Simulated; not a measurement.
# Ge_Al (−1) in a 128-atom cell of AlH3 (Fd-3m), part 2 of 2

Aim: the structure, spin and electronic states of Ge_Al in AlH3 (Fd-3m) with charge −1. The model is a cell of 128 host atoms with 1 Al taken out and 1 Ge put in.

Plane-wave PAW DFT, LDA; relaxation and single points of a defect supercell at fixed charge in a uniform background.

So far: The structure; Geometry, LDA.

### 3. Levels and charges at this geometry

Level of this step: plane-wave PAW DFT, LDA; single point of a charged defect supercell on the structure relaxed with LDA.

This run also reports how far each state near the gap is spread.

Contents of qm1.point/input.yaml:

```yaml
crystal:
  checkpoint: "../qm1.relax.run"
  host: checkpoint
total_charge: -1
basis:
  ecutwfc: 420
  xc_grid: 2
hamiltonian:
  xc: lda
kpoints:
  mp_grid: { grid: [1, 1, 1] }
scf:
  occupations: { method: fixed }
  max_iter: 60
output:
  forces: true
  eigenvalues: true
  charged_corrections:
    epsilon: 3.71
    static_epsilon: 7.72
    defect_position: [0.5625, 0.3125, 0.3125]
  eigenstates: { localisation: true }
  populations: true
  band_densities: [{ bands: [v1, v1] }, { bands: [c1, c1] }]
  write_density: true
  write_potential: true
  volumetric_format: npy
checkpoint:
  write: "../qm1.point.run"
  compress: false
  write_wavefunctions: false
  write_every: 100000
```

Launch:

```
> dft run input.yaml --threads 2 --pin off --max-ram 3768MiB --backend cpu --events-out ev --progress --plain --runs-dir out
```

Numbers of over 12 decimals in the logs are rounded to 6 here.

What it wrote:

```text
[...]
crystal.checkpoint: the structure is that of <dir>, a `relax` run, at its step 5: its result, under lda at a charge of -1 e; 128 atoms read, 0 with a starting moment; no density is read with it (checkpoint.read); crystal.structure_sha256 for this input is
[...]
Crystal: 128 atoms, lattice volume = 1433.417 Å³
Basis set: ecut = 420 eV, 27941 PW (Γ), exchange–correlation on 180×180×180 points (8 copies of the dense FFT grid, shifted against one another)
Bands: 230, of which v1, the nominal top of the filled ones, is band 102 counted from 1 (101 counted from 0)
Symmetry: 1 space group operations
[...]
k-points: 1
[...]
SCF iter   1: F=—  HF=-21610.514735 eV  |F-HF|=—  |Δ(HF+E_count)|=         —  Δρ=1.33e-2  dr2=1.78e0  ethr=1.77e-3  ⟨swp⟩=4.0  Hψ=831  notcnv=0  defer=119
[...]
SCF iter   8: F=-21609.873293 eV  HF=-21609.873293 eV  |F-HF|=7.87e-9  |Δ(HF+E_count)|=   1.00e-7  Δρ=1.23e-6  dr2=3.19e-8  ethr=4.90e-11  ⟨swp⟩=29.0  Hψ=2652  notcnv=0
SCF 1 converged in 8 iterations: F = -21609.873293 eV  dr2 = 3.19e-8
[...]
SCF converged after 8 iterations
Free energy (F): -21609.873293 eV
[...]
Internal energy: -21609.873293 eV  (E = F + TS)
E sigma→0 (E₀):  -21609.873293 eV
Fermi energy:    1.536609 eV
[...]
--- Forces (eV/Å), atoms counted from 1 ---
  atom   1  Al    -0.00026557     0.00014810     0.00032935
  atom   2  Al     0.00227783    -0.00066810     0.00220778
  [... 1 atom left out ...]
  atom   4  Al    -0.00239822    -0.00177510    -0.00206389
  [... 6 atoms left out ...]
  atom  11  H      0.00464401    -0.00363411    -0.00119124
  [... 1 atom left out ...]
  atom  13  H      0.00388215    -0.00231845    -0.00560411
  [... 2 atoms left out ...]
  atom  16  H      0.00268665    -0.00345463    -0.00545275
  [... 2 atoms left out ...]
  atom  19  Al     0.00105493     0.00302316    -0.00076030
  [... 14 atoms left out ...]
  atom  34  Al     0.00164260    -0.00140896     0.00220606
  [... 30 atoms left out ...]
  atom  65  Ge     0.00028045    -0.00093084     0.00012689
  [... 3 atoms left out ...]
  atom  69  H     -0.00563319     0.00640338     0.00110074
  [... 1 atom left out ...]
  atom  71  H     -0.00619006     0.00148989     0.00585781
  [... 2 atoms left out ...]
  atom  74  H      0.00021202     0.00588627     0.00367977
  [... 54 atoms left out ...]
  max |Σ_I F_I| component: 8.07e-6 eV/Å
--- Charged-cell corrections in eV (Makov–Payne, q = -1.000 e, ε = 3.710 of the electrons, 7.720 with the ions) ---
[...]
E_corr1          = +0.497122  (monopole, q²α_M/2εL)
  F Makov-Payne    = n/a  (the rows are of the electrons' constant alone; dft place-levels tells what screens the charge)
[...]
--- Band table (eV) ---
[...]
--- Löwdin populations: 128 sites ---
  site symbol       q [e]
     0     Al      2.3651
     1     Al      2.3619
  [... 1 atom left out ...]
     3     Al      2.4137
  [... 6 atoms left out ...]
    10      H      1.1333
  [... 1 atom left out ...]
    12      H      1.1332
  [... 2 atoms left out ...]
    15      H      1.1332
  [... 2 atoms left out ...]
    18     Al      2.4138
  [... 14 atoms left out ...]
    33     Al      2.4138
  [... 30 atoms left out ...]
    64     Ge     13.7168
  [... 3 atoms left out ...]
    68      H      1.1332
  [... 1 atom left out ...]
    70      H      1.1332
  [... 2 atoms left out ...]
    73      H      1.1333
  [... 54 atoms left out ...]
  spilling = 0.012449 (of n_electrons = 204.000000)
--- Band densities, each state counted as filled ---
  window                                       electrons  max residual (eV)  cut levels
  bands: [v1, v1]                               2.000000             2.0e-9           0
  bands: [c1, c1]                               2.000000             1.2e-4           1
```

Elapsed: 24 s, on 2 threads of Arm Neoverse V2, shared host; peak memory 1.3 GiB; 47 s of CPU time.

From eigenstates.tsv, first k-point; energies on the run's zero. The participation number counts the atoms that a state is spread over, of 128; bands count from 0.

```csv
spin,band,energy (eV),occupation,participation,largest share on,share
both,96,-1.344,2.00,47.6,H12,0.06
both,97,-1.250,2.00,23.8,H71,0.11
both,98,-1.250,2.00,23.8,H11,0.12
both,99,0.022,2.00,74.5,H16,0.02
both,100,0.022,2.00,74.5,H13,0.02
both,101,1.537,2.00,21.8,Ge65,0.15
both,102,2.791,0.00,78.2,Al4,0.03
both,103,2.791,0.00,78.3,Al66,0.03
both,104,2.814,0.00,73.5,Al100,0.02
both,105,2.864,0.00,80.6,Al113,0.04
both,106,2.864,0.00,80.7,Al81,0.04
```

Under LDA at the zone centre alone, the highest filled state is spread over 22 of 128 atoms, and the lowest empty one, 1.25 eV above it, is spread over 78 of 128 atoms.

Löwdin populations of the atoms near the centre, and their excess over far atoms of the same element, which can also hold differences between inequivalent host sites (the log counts sites from 0):

```csv
atom,distance from the centre (Å),electrons,excess
Ge65,0.00,13.717,-
H16,1.80,1.133,-0.062
H11,1.80,1.133,-0.062
H69,1.80,1.133,-0.062
H71,1.80,1.133,-0.062
H13,1.80,1.133,-0.062
H74,1.80,1.133,-0.062
Al4,3.22,2.414,0.056
```

Smooth density of the highest filled band in the ac plane at fractional y = 0.313, through the centre, with atoms of Al and H and Ge within 0.45 Å of it.

Ten even steps from '0' (-0.24 Å⁻³) to '9' (0.10 Å⁻³), each cell a mean:
```
777777777777777777777777777777777777
777777777777777777777777777777777777
777777777777777777777777777777777777
777777777777777777777777777777777777
777777777777777777777777777777777777
777777777777777777777777777777777777
777777777777777777777777777777777777
777777777777777777777777777777777777
777777777777777777777777777777777777
777777777777777777777777777777777777
777777777777777777777777777777777777
777777777777788877777777777777777777
777777777777778887777777777777777777
777777777777777777777777777777777777
777777777777777777898777887777777777
777777777777777778976987788877777777
777777777777788777970598778877777777
777777777777778887799998777777777777
777777777777777777777887777777777777
777777777777777777777777777777777777
777777777777777777777777888777777777
777777777777777777777777788877777777
777777777777777777777777777777777777
777777777777777777777777777777777777
```
Columns run along a (12.7 Å), rows up along c (12.7 Å). Atoms in or near the plane, at fractional coordinates: Al at (0.06, 0.31), Al at (0.31, 0.06), Al at (0.30, 0.32), H at (0.34, 0.15), H at (0.15, 0.15), H at (0.14, 0.35), H at (0.26, 0.48), H at (0.46, 0.48), H at (0.46, 0.28), Al at (0.06, 0.81), Al at (0.30, 0.56), Al at (0.31, 0.81), H at (0.34, 0.65), H at (0.14, 0.65) and more.

Smooth density of the lowest empty band in the ac plane at fractional y = 0.313, through the centre, with atoms of Al and H and Ge within 0.45 Å of it.

Ten steps, logarithmic in the rise over the least value, from '0' (0.00 × 1e-2 Å⁻³) to '9' (1.49 × 1e-2 Å⁻³), each cell a mean:
```
554432101101234321110002333356776523
676653100100000012332112456664333215
677765202232200123444321467887631014
334665213444432124322342146766664102
432233114555565313322233214555554114
676543102567777531343334310234443125
677765201146787642123443210001221014
456665235553455542111221011110000012
234443357777752221000012345432101111
122223468778887410000002467654320011
222222468877898642111001367865542011
332222246888888753332110135787654113
554322344456777645665422222356664125
676643467764344236888753466653332125
577764468888641246899975578987641013
234665257877875235579986368988775112
542244236777888536789766337887777414
676532103678899746899865424788888634
577764101246888754689986411256888743
356665213444345543467776335554456543
234444214667753111234554468888764332
222222113456787420011223478987887532
222211101345577642000011368987788642
332211100134466642100000025788777643
```
Columns run along a (12.7 Å), rows up along c (12.7 Å). Atoms in or near the plane, at fractional coordinates: Al at (0.06, 0.31), Al at (0.31, 0.06), Al at (0.30, 0.32), H at (0.34, 0.15), H at (0.15, 0.15), H at (0.14, 0.35), H at (0.26, 0.48), H at (0.46, 0.48), H at (0.46, 0.28), Al at (0.06, 0.81), Al at (0.30, 0.56), Al at (0.31, 0.81), H at (0.34, 0.65), H at (0.14, 0.65) and more.

Electrostatic potential energy in the ac plane at fractional y = 0.313, through the centre, with atoms of Al and H and Ge within 0.45 Å of it. With pseudopotentials it is smooth inside the atoms' cores, unlike the true potential.

Ten even steps from '0' (-18 eV) to '9' (6 eV), each cell a mean:
```
899999997456556635899999998656445655
678999987657888875678999987667888876
224676675223688875223676675223688875
022145463022147873022135363022147873
125404776135404765125404776125404775
521103788621103634521103788621103644
886545788876446788886545788876446788
999875677777568999999874577777557899
999997664224568999999997565223557999
999999862032158999999999873022147999
999999985135316899999999986125404899
999999986521104789999999998621103689
899999984166556526899999998556446645
678999887567888876788999998667888876
224676764123688874113687676334688875
022145562033148873000036355012137873
125404775135315665000004776225503775
521103788621014535520002788631102554
886545788876557888886446788886435788
999875577777568999999886578777636899
999997564223568999999997455323533899
999999873032147999999999975022136899
999999986125404899999999997225503799
999999998521103689999999998631102689
```
Columns run along a (12.7 Å; values clipped at the 3rd and 97th percentile), rows up along c (12.7 Å). Atoms in or near the plane, at fractional coordinates: Al at (0.06, 0.31), Al at (0.31, 0.06), Al at (0.30, 0.32), H at (0.34, 0.15), H at (0.15, 0.15), H at (0.14, 0.35), H at (0.26, 0.48), H at (0.46, 0.48), H at (0.46, 0.28), Al at (0.06, 0.81), Al at (0.30, 0.56), Al at (0.31, 0.81), H at (0.34, 0.65), H at (0.14, 0.65) and more.

From the caveats of place-levels on the LDA run of this state at the zone centre alone, each cut to its opening words:

- charge −1: how wide its charge is, is not read beside other atoms or cores, and a band state would take no correction
- charge −1: its only k-point is the zone centre, where a defect's energies can be off by tenths of an eV or more
- charge −1: its alignment with the host at atomic sites is doubtful: the bonds of the host's hydrogens, which are not read, differ in the charged cell from the host's by [...]

### 4. Summary of results

- charge: −1
- total moment: none, the run has no spin polarisation
- energy gained in the first finished relaxation of this state as set up: 0.62 eV, from the randomly displaced start
- largest displacement from the ideal sites: 0.18 Å
- neighbours of Ge65: H 1.80, H 1.80, H 1.80, H 1.80, H 1.80, H 1.80 Å
- correction by place-levels, image charge and alignment (LDA): 0.07 eV
- move of Ge65 off its site: 0.00 Å
- highest filled state at the first k-point: spread over 22 of 128 atoms
- lowest empty state at the first k-point: 1.25 eV above it, spread over 78 of 128 atoms

In words: At charge −1 the cell relaxes by 0.62 eV from its start (a figure that depends in part on that start) in its first finished relaxation; after the last one (LDA) atoms stand up to 0.18 Å from the ideal sites; at the first k-point the highest filled state is spread over 22 of 128 atoms and the lowest empty one lies 1.25 eV above it. place-levels (LDA) holds charge −1 at 0 μB, and puts (0/−1) at 1.78 eV above the valence top, with a gap of 2.85 eV. The energy fell by 0.621 eV from the randomly displaced start; against the sites as typed, H14 ends farthest off, by 0.18 Å. What this leaves open: sampling at the zone centre alone can move energies of charged and open-shell states by tenths of an eV or more in cells of this size; LDA makes the gap too small and tends to spread out bound carriers.

[Logs are printed without paths, hosts, clocks, repeated set-up lines and the standing remarks that a program may print on its own settings, such as how far it seeks lower states.]

[Hosts, paths, dates, database ids (printed as entryN), source tags and the programs' standing remarks are cut or masked in the printed files.]

[A defect's name tells the site on which it was built; relaxed atoms can leave that site.]

[For some hosts the program warned that the k-mesh of the response run may be too coarse for force constants and the static dielectric constant; such warnings are not shown here.]
